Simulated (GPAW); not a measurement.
**Angle-resolved view of monolayer T-SnS2, strain -1 %**

Wanted: the bands by layer, the work function or ionisation potential, and valence spectra of monolayer T-SnS2, strain -1 %. Spin–orbit coupling is left out of the bands unless a step names it.

Main program and level: GPAW 26.7.0; DFT, PBEsol, PAW datasets of GPAW, plane waves, scalar-relativistic.

## 1. The structure

The cell holds 3 atoms: 2 S and 1 Sn. Cell: a = 3.603 Å, b = 3.603 Å, c = 17.934 Å, α = 90.0°, β = 90.0°, γ = 120.0°. It derives from SnS2. How the cell was made: sheets cut from a layered crystal; 1 sheet; biaxial strain (%): -1. Regions: L1, 1 atom (1 S); L2, 1 atom (1 Sn); L3, 1 atom (1 S). Vacuum lies along c.

Structure file:

```cif
data_structure
_symmetry_space_group_name_H-M 'P 1'
_symmetry_Int_Tables_number 1
_cell_length_a 3.6026
_cell_length_b 3.6026
_cell_length_c 17.9340
_cell_angle_alpha 90.000
_cell_angle_beta 90.000
_cell_angle_gamma 120.000
_cell_volume 201.58
loop_
_atom_site_label
_atom_site_type_symbol
_atom_site_fract_x
_atom_site_fract_y
_atom_site_fract_z
_atom_site_occupancy
S1 S 0.33333 0.66667 0.58180 1
Sn2 Sn 0.00000 0.00000 0.50000 1
S3 S 0.66667 0.33333 0.41820 1
```

## 2. Relaxation

Levels and vacuum steps follow bond lengths, so the atoms are relaxed first.

run.py reads:

```python
import json
import numpy as np
from ase import Atoms
from ase.parallel import paropen
from gpaw import GPAW, PW, FermiDirac, Mixer, MixerDif, setup_paths
from ase.constraints import FixAtoms
from ase.optimize import BFGS

setup_paths.insert(0, '.')
atoms = Atoms(['S', 'Sn', 'S'],
              cell=[[3.60261, 0.0, 0.0], [-1.801305, 3.119952, 0.0], [0.0, 0.0, 17.934]],
              scaled_positions=[[0.333333, 0.666667, 0.5818], [0.0, 0.0, 0.5], [0.666667, 0.333333, 0.4182]],
              pbc=(True, True, True))
params = dict(mode=PW(420),
              xc='PBEsol',
              kpts={'size': (6, 6, 1), 'gamma': True},
              occupations=FermiDirac(0.02),
              nbands=-8,
              maxiter=200,
              txt='gs.txt',
              mixer=Mixer(0.05, 8, 80))
atoms.calc = calc = GPAW(**params)
opt = BFGS(atoms, trajectory='relax.traj', logfile='relax.log')
done = opt.run(fmax=0.03, steps=45)
atoms.get_potential_energy()
ef = calc.get_fermi_level()
nk, ns = len(calc.get_ibz_k_points()), calc.get_number_of_spins()
out = dict(free=atoms.get_potential_energy(force_consistent=True), ef=ef, nel=calc.get_number_of_electrons(), cell=atoms.cell[:], frac=atoms.get_scaled_positions(wrap=False),
           eig=[[calc.get_eigenvalues(k, s) for k in range(nk)] for s in range(ns)], forces=atoms.get_forces(apply_constraint=False), done=bool(done))
out['v'] = calc.get_electrostatic_potential().mean(axis=(0, 1))
with paropen('out.json', 'w') as f:
    json.dump(out, f, default=lambda a: a.tolist())
```

The run is started by

```sh
$ gpaw-setup -f PBEsol S > setup.log
$ gpaw-setup -f PBEsol Sn > setup.log
$ OMP_NUM_THREADS=1 mpirun -n 2 gpaw python run.py > run.log
```

Numbers of over 12 decimals in the logs are rounded to 6 here.

What it wrote:

```text
__  _  _
 | _ |_)|_||  |
 |__||  | ||/\| - 26.7.0

units:  Angstrom and eV
cores:  2
OpenMP: True

Versions:

Paths:
        _gpaw.cpython-312-x86_64-linux-gnu.so

Git-hashes:

OMP_NUM_THREADS: 1

Environment variables:
  GPAW_CPUPY:          False
  GPAW_DEBUG:          False
  GPAW_MPI_BACKEND:    cgpaw
  GPAW_MPI_OPTIONS:    None
  GPAW_NO_C_EXTENSION: False
  GPAW_NO_GPU_MPI:     False
  GPAW_TRACE:          False
  GPAW_USE_GPUS:       False

Input parameters:
  mode=PW(ecut=420.0),
  kpts=MonkhorstPack(size=(6, 6, 1), gamma=True),
  maxiter=200,
  mixer=Pulay(name='pulay', nmaxold=8, beta=0.05, weight=80, sigma=0.015, g_ss=None),
  nbands=-8,
  occupations=Occupations(name='fermi-dirac', width=0.02, fixmagmom=False),
  xc=XC(name='PBEsol')

Diagonalizing LCAO Hamiltonian
Converting LCAO to pw mode

         S

       Sn
            S

Atoms  # Å, Bohr magnetons
|   | symbol |         x |        y |         z |    initial magnetic moments |
|---|--------|-----------|----------|-----------|-----------------------------|
| 0 |      S | -0.000002 | 2.079969 | 10.434001 | ( 0.0000,  0.0000,  0.0000) |
| 1 |     Sn |  0.000000 | 0.000000 |  8.967000 | ( 0.0000,  0.0000,  0.0000) |
| 2 |      S |  1.801307 | 1.039983 |  7.499999 | ( 0.0000,  0.0000,  0.0000) |

Unit cell  # Å
| periodic |         x |        y |         z |   lengths |     angles |
|----------|-----------|----------|-----------|-----------|------------|
|      yes |  3.602610 | 0.000000 |  0.000000 |  3.602610 |  90.000000 |
|      yes | -1.801305 | 3.119952 |  0.000000 |  3.602610 |  90.000000 |
|      yes |  0.000000 | 0.000000 | 17.934000 | 17.934000 | 119.999998 |

Number of symmetries: 2
Symmetry operations  # r_c * U_cc + t_c -> r_c
|   | kind |            matrix            |
|---|------|------------------------------|
| 0 |  E   |  1, 0, 0,  0, 1, 0,  0, 0, 1 |
| 1 |  i   | -1, 0, 0,  0,-1, 0,  0, 0,-1 |

BZ-sampling:
  Number of BZ points: 36
  Number of IBZ points: 20

  Monkhorst-Pack size: [6, 6, 1]
  Monkhorst-Pack shift: [0.083333, 0.083333, 0.0]

K-points  # in reciprocal-cell coordinates
|     |                                coordinates |     weight |
|-----|--------------------------------------------|------------|
|   0 | (  0.00000000,   0.00000000,   0.00000000) | 0.02777778 |
|   1 | (  0.00000000,   0.16666667,   0.00000000) | 0.05555556 |
|   2 | (  0.00000000,   0.33333333,   0.00000000) | 0.05555556 |
|   3 | (  0.00000000,   0.50000000,   0.00000000) | 0.02777778 |
|   4 | (  0.16666667,  -0.33333333,   0.00000000) | 0.05555556 |
|   5 | (  0.16666667,  -0.16666667,   0.00000000) | 0.05555556 |
|   6 | (  0.16666667,   0.00000000,   0.00000000) | 0.05555556 |
|   7 | (  0.16666667,   0.16666667,   0.00000000) | 0.05555556 |
|   8 | (  0.16666667,   0.33333333,   0.00000000) | 0.05555556 |
|   9 | (  0.16666667,   0.50000000,   0.00000000) | 0.05555556 |
| ... |                                            |            |
|  19 | (  0.50000000,   0.50000000,   0.00000000) | 0.02777778 |

Plane wave coefficients: 3984
Cutoff: 420.0 eV

Spin-components: 1 (collinear spins)
Bands:           21
Projectors:      16
Spin-degeneracy: 2
Datatype:        complex128

  Storage: CPU
  Wave functions: 26_120_640 bytes (13_060_320 per core)
  Projectors: 28_608_320 bytes (14_304_160 per core)

Parallelization:
  kpt:    2
  domain: 1
  band:   1

Density:
  Valence electrons: 26.0
  Components: 1
  Grid points: [18 18 90]
  Charge: 0.0  # |e|

Potential:
  Grid points: [18 18 90]

species:
  S:
    name:    Sulfur
    Z:       16.0
    valence: 6
    core:    10
    charge:  0.0  # [|e|]
    compensation charges:
      type: gauss
      rc: 0.24  # [Å]
      lmax: 2
    cutoffs:
      filter: 1.77  # [Å]
      core: 1.66  # [Å]
    projectors
    | kind |    occ | energy [eV] | rcut [Å] |
    |------|--------|-------------|----------|
    |   3s |  2.000 |     -17.192 |    0.974 |
    |   3p |  4.000 |      -6.978 |    0.979 |
    |    s |        |      10.020 |    0.974 |
    |    p |        |      20.234 |    0.979 |
    |    d |        |       0.000 |    0.900 |

    Using partial waves for S as LCAO basis

  Sn:
    name:    Tin
    Z:       50.0
    valence: 14
    core:    36
    charge:  0.0  # [|e|]
    compensation charges:
      type: gauss
      rc: 0.38  # [Å]
      lmax: 2
    cutoffs:
      filter: 2.23  # [Å]
      core: 2.35  # [Å]
    projectors
    | kind |    occ | energy [eV] | rcut [Å] |
    |------|--------|-------------|----------|
    |   5s |  2.000 |     -10.584 |    1.201 |
    |   5p |  2.000 |      -3.711 |    1.270 |
    |   4d | 10.000 |     -25.798 |    1.185 |
    |    s |        |      16.628 |    1.201 |
    |    p |        |      23.501 |    1.270 |
    |    d |        |       1.413 |    1.185 |

    Using partial waves for Sn as LCAO basis

Reference energy: -189616.302005  # eV

eigensolver:
  PPCG
  Converge bands: occupied
  niter=2

density mixing:
  Pulay-Mixer
  Linear mixing parameters: 0.05
  Old densities: 8
  Fourier metric: weight=80, sigma=0.015

occupation numbers:
  Fermi-Dirac:
    width: 0.0200  # eV

poisson solver:
  ecut: 3360.0  # eV

xc functional:
  name: PBEsol with 2 nearest neighbor stencil

Initialization done in: 2.712 s

convergence criteria:
- Maximum [total energy] change in last 3 cyles: 0.0005 eV / valence electron
- Maximum integral of absolute [dens]ity change: 0.0001 electrons / valence electron
- Maximum integral of absolute [eigenst]ate change: 4e-08 eV^2 / valence electron
maximum number of iterations: 200

SCF iterations
|iter     |     time |      energy | eigst |  dens |
|---------|----------|-------------|-------|-------|
|iter:   1|          |  -14.753053 | +0.17 |       |
|iter:   2|          |  -14.681853 | -1.49 | -1.16 |
|iter:   3|          |  -14.371692 | -1.87 | -1.20 |
|iter:   4|          |  -14.341627 | -2.43 | -1.45 |
|iter:   5|          |  -14.325226 | -2.57 | -1.60 |
|iter:   6|          |  -14.334188 | -2.74 | -1.93 |
|iter:   7|          |  -14.321310c| -3.10 | -2.06 |
|iter:   8|          |  -14.321362c| -4.60 | -3.00 |
|iter:   9|          |  -14.321377c| -5.21 | -3.05 |
|iter:  10|          |  -14.321350c| -5.52 | -3.26 |
|iter:  11|          |  -14.321353c| -6.44 | -3.78 |
|iter:  12|          |  -14.321354c| -7.29 | -4.19c|
|iter:  13|          |  -14.321354c| -7.64c| -4.35c|

Converged in 13 steps
SCF loop duration: 16.964 s (1.305 s/step)
Energy contributions relative to reference atoms: (reference = -189616.302005)

Energy contributions:
  Kinetic:          23.894918
[...]
|iter:   2|          |  -14.323351c| -5.92 | -2.94 |
|iter:   3|          |  -14.322901c| -4.63 | -3.02 |
|iter:   4|          |  -14.322885c| -6.46 | -3.41 |
|iter:   5|          |  -14.322800c| -5.82 | -3.55 |
|iter:   6|          |  -14.322796c| -6.40 | -3.70 |
|iter:   7|          |  -14.322794c| -7.06 | -3.94 |
|iter:   8|          |  -14.322794c| -7.53c| -4.22c|

Converged in 8 steps
SCF loop duration: 11.465 s (1.433 s/step)
Energy contributions relative to reference atoms: (reference = -189616.302005)

Energy contributions:
  Kinetic:          23.538338
  Coulomb:         -21.302991
  Zero:              0.043424
  External:          0.000000
  Xc:              -16.601565
  Entropy:          -0.000000
  Spinorbit:         0.000000
  ----------------------------
  Free energy:     -14.322794
  Extrapolated:    -14.322794

dipole moment: (-5.998535, -10.389768, 0.000189)  # |e|*Ang

Fermi level: -1.966
Eigenvalues  # (at kpt = [0.000, 0.000, 0.000])
| band index |      eig [eV] | occ [0-2] |
|------------|---------------|-----------|
[...]
|        ... |               |           |
[...]
Gap: 1.569 eV
Transition (v -> c):
  (s=0, k=5, n=12, [0.17, -0.17, 0.00]) -> (s=0, k=16, n=13, [0.50, 0.00, 0.00])
Direct/indirect transitions are different
Direct gap: 1.858 eV
Transition at: (s=0, k=16, n=12, [0.50, 0.00, 0.00])

Forces  # eV/Ang
|        x |        y |        z |
|----------|----------|----------|
|  0.00001 | -0.00001 |  0.18957 |  # S    0
|  0.00000 |  0.00000 |  0.00000 |  # Sn   1
| -0.00001 |  0.00001 | -0.18957 |  # S    2

Force computation time: 0.094  # s

         S

       Sn
            S

Atoms  # Å, Bohr magnetons
|   | symbol |         x |         y |         z |    initial magnetic moments |
|---|--------|-----------|-----------|-----------|-----------------------------|
| 0 |      S | -0.000001 |  2.079969 | 10.450387 | ( 0.0000,  0.0000,  0.0000) |
| 1 |     Sn |  0.000000 | -0.000000 |  8.967000 | ( 0.0000,  0.0000,  0.0000) |
| 2 |      S |  1.801306 |  1.039983 |  7.483613 | ( 0.0000,  0.0000,  0.0000) |

Unit cell  # Å
| periodic |         x |        y |         z |   lengths |     angles |
|----------|-----------|----------|-----------|-----------|------------|
|      yes |  3.602610 | 0.000000 |  0.000000 |  3.602610 |  90.000000 |
|      yes | -1.801305 | 3.119952 |  0.000000 |  3.602610 |  90.000000 |
|      yes |  0.000000 | 0.000000 | 17.934000 | 17.934000 | 119.999998 |

Initialization done in: 0.281 s

convergence criteria:
- Maximum [total energy] change in last 3 cyles: 0.0005 eV / valence electron
- Maximum integral of absolute [dens]ity change: 0.0001 electrons / valence electron
- Maximum integral of absolute [eigenst]ate change: 4e-08 eV^2 / valence electron
maximum number of iterations: 200

SCF iterations
|iter     |     time |      energy | eigst |  dens |
|---------|----------|-------------|-------|-------|
|iter:   1|          |  -14.336408 | -3.07 |       |
|iter:   2|          |  -14.334009 | -4.74 | -2.35 |
|iter:   3|          |  -14.327331c| -3.46 | -2.43 |
|iter:   4|          |  -14.327073c| -5.27 | -2.83 |
|iter:   5|          |  -14.325850c| -4.65 | -2.98 |
|iter:   6|          |  -14.325791c| -5.23 | -3.11 |
|iter:   7|          |  -14.325755c| -5.89 | -3.41 |
|iter:   8|          |  -14.325751c| -6.45 | -3.65 |
|iter:   9|          |  -14.325751c| -7.92c| -4.38c|

Converged in 9 steps
SCF loop duration: 12.466 s (1.385 s/step)
Energy contributions relative to reference atoms: (reference = -189616.302005)

Energy contributions:
  Kinetic:          22.384812
  Coulomb:         -20.381985
  Zero:              0.047500
  External:          0.000000
  Xc:              -16.376078
  Entropy:           0.000000
  Spinorbit:         0.000000
  ----------------------------
  Free energy:     -14.325751
  Extrapolated:    -14.325751

dipole moment: (-5.998951, -10.390488, 0.000288)  # |e|*Ang

Fermi level: -2.166
Eigenvalues  # (at kpt = [0.000, 0.000, 0.000])
| band index |      eig [eV] | occ [0-2] |
|------------|---------------|-----------|
[...]
|        ... |               |           |
[...]
Gap: 1.529 eV
Transition (v -> c):
  (s=0, k=5, n=12, [0.17, -0.17, 0.00]) -> (s=0, k=16, n=13, [0.50, 0.00, 0.00])
Direct/indirect transitions are different
Direct gap: 1.826 eV
Transition at: (s=0, k=19, n=12, [0.50, 0.50, 0.00])

Forces  # eV/Ang
|        x |        y |        z |
|----------|----------|----------|
|  0.00000 | -0.00000 |  0.03824 |  # S    0
|  0.00000 |  0.00000 |  0.00000 |  # Sn   1
| -0.00000 |  0.00000 | -0.03824 |  # S    2

Force computation time: 0.115  # s

         S

       Sn
            S

Atoms  # Å, Bohr magnetons
|   | symbol |         x |         y |         z |    initial magnetic moments |
|---|--------|-----------|-----------|-----------|-----------------------------|
| 0 |      S | -0.000001 |  2.079968 | 10.453662 | ( 0.0000,  0.0000,  0.0000) |
| 1 |     Sn |  0.000000 | -0.000000 |  8.967000 | ( 0.0000,  0.0000,  0.0000) |
| 2 |      S |  1.801306 |  1.039984 |  7.480338 | ( 0.0000,  0.0000,  0.0000) |

Unit cell  # Å
| periodic |         x |        y |         z |   lengths |     angles |
|----------|-----------|----------|-----------|-----------|------------|
|      yes |  3.602610 | 0.000000 |  0.000000 |  3.602610 |  90.000000 |
|      yes | -1.801305 | 3.119952 |  0.000000 |  3.602610 |  90.000000 |
|      yes |  0.000000 | 0.000000 | 17.934000 | 17.934000 | 119.999998 |

Initialization done in: 0.308 s

convergence criteria:
- Maximum [total energy] change in last 3 cyles: 0.0005 eV / valence electron
- Maximum integral of absolute [dens]ity change: 0.0001 electrons / valence electron
- Maximum integral of absolute [eigenst]ate change: 4e-08 eV^2 / valence electron
maximum number of iterations: 200

SCF iterations
|iter     |     time |      energy | eigst |  dens |
|---------|----------|-------------|-------|-------|
|iter:   1|          |  -14.326575c| -4.26 |       |
|iter:   2|          |  -14.326417c| -5.94 | -2.94 |
|iter:   3|          |  -14.325981c| -4.63 | -3.02 |
|iter:   4|          |  -14.325964c| -6.46 | -3.42 |
|iter:   5|          |  -14.325886c| -5.85 | -3.58 |
|iter:   6|          |  -14.325881c| -6.48 | -3.71 |
|iter:   7|          |  -14.325880c| -7.15 | -3.98 |
|iter:   8|          |  -14.325879c| -7.60c| -4.24c|

Converged in 8 steps
SCF loop duration: 12.503 s (1.563 s/step)
Energy contributions relative to reference atoms: (reference = -189616.302005)

Energy contributions:
  Kinetic:          22.139405
  Coulomb:         -20.192227
  Zero:              0.048404
  External:          0.000000
  Xc:              -16.321462
  Entropy:          -0.000000
  Spinorbit:         0.000000
  ----------------------------
  Free energy:     -14.325879
  Extrapolated:    -14.325879

dipole moment: (-5.999049, -10.390659, 0.000183)  # |e|*Ang

Fermi level: -2.166
Eigenvalues  # (at kpt = [0.000, 0.000, 0.000])
| band index |      eig [eV] | occ [0-2] |
|------------|---------------|-----------|
[...]
|        ... |               |           |
[...]
|         13 |        -0.313 |     0.000 |
|         14 |         0.916 |     0.000 |
|         15 |         2.568 |     0.000 |
|         16 |         2.568 |     0.000 |
|         17 |         3.372 |     0.000 |
|         18 |         3.528 |     0.000 |
|         19 |         4.417 |     0.000 |
|         20 |         5.686 |     0.000 |

Gap: 1.518 eV
Transition (v -> c):
  (s=0, k=5, n=12, [0.17, -0.17, 0.00]) -> (s=0, k=16, n=13, [0.50, 0.00, 0.00])
Direct/indirect transitions are different
Direct gap: 1.818 eV
Transition at: (s=0, k=19, n=12, [0.50, 0.50, 0.00])

Forces  # eV/Ang
|        x |        y |        z |
|----------|----------|----------|
|  0.00000 | -0.00000 |  0.00009 |  # S    0
|  0.00000 |  0.00000 |  0.00000 |  # Sn   1
| -0.00000 |  0.00000 | -0.00009 |  # S    2

Force computation time: 0.112  # s
```

The job ended after 60 s (2 MPI ranks of Intel Xeon at 2.80GHz (Skylake/Cascade Lake), shared host).

Step by step:

```tsv
step	energy less that of the first step (eV)	largest force (eV/Å)
1	0.0000	0.2396
2	-0.0014	0.1896
3	-0.0044	0.0382
4	-0.0045	0.0001
```

The atoms that moved most (Å):

```tsv
atom	dx	dy	dz	length
S1	0.000	0.000	0.020	0.020
S3	0.000	0.000	-0.020	0.020
```

Final coordinates:

```xyz
3
Lattice="3.6026 0.0000 0.0000 -1.8013 3.1200 0.0000 0.0000 0.0000 17.9340" Properties=species:S:1:pos:R:3
S     0.0000    2.0800   10.4537
Sn    0.0000    0.0000    8.9670
S     1.8013    1.0400    7.4803
```

A gap read on the k-mesh alone can miss the band edges.

Numbers from this step:

| Quantity | Value |
| --- | --- |
| free energy | -14.33 eV |
| Fermi energy | -2.166 eV |
| gap on the k-mesh | 1.518 eV |
| ionisation potential, upper face | 6.667 eV |
| upper vacuum level less the lowest empty level (Kohn–Sham affinity) | 5.149 eV |
| ionisation potential, lower face | 6.667 eV |

The relaxation ends 1.5 meV an atom lower, with a reported largest force of 9.0e-5 eV/Å.

[end of part 1 of 2]

[Logs are printed without paths, hosts, clocks, repeated set-up lines and the standing remarks that a program may print on its own settings, such as how far it seeks lower states.]

[Hosts, paths, dates, database ids (printed as entryN), source tags and the programs' standing remarks are cut or masked in the printed files.]

[Maps of the electrostatic potential energy from the unnamed code leave out the sawtooth potential of an applied field or a dipole correction, so their vacuum need not be flat; work functions include it.]
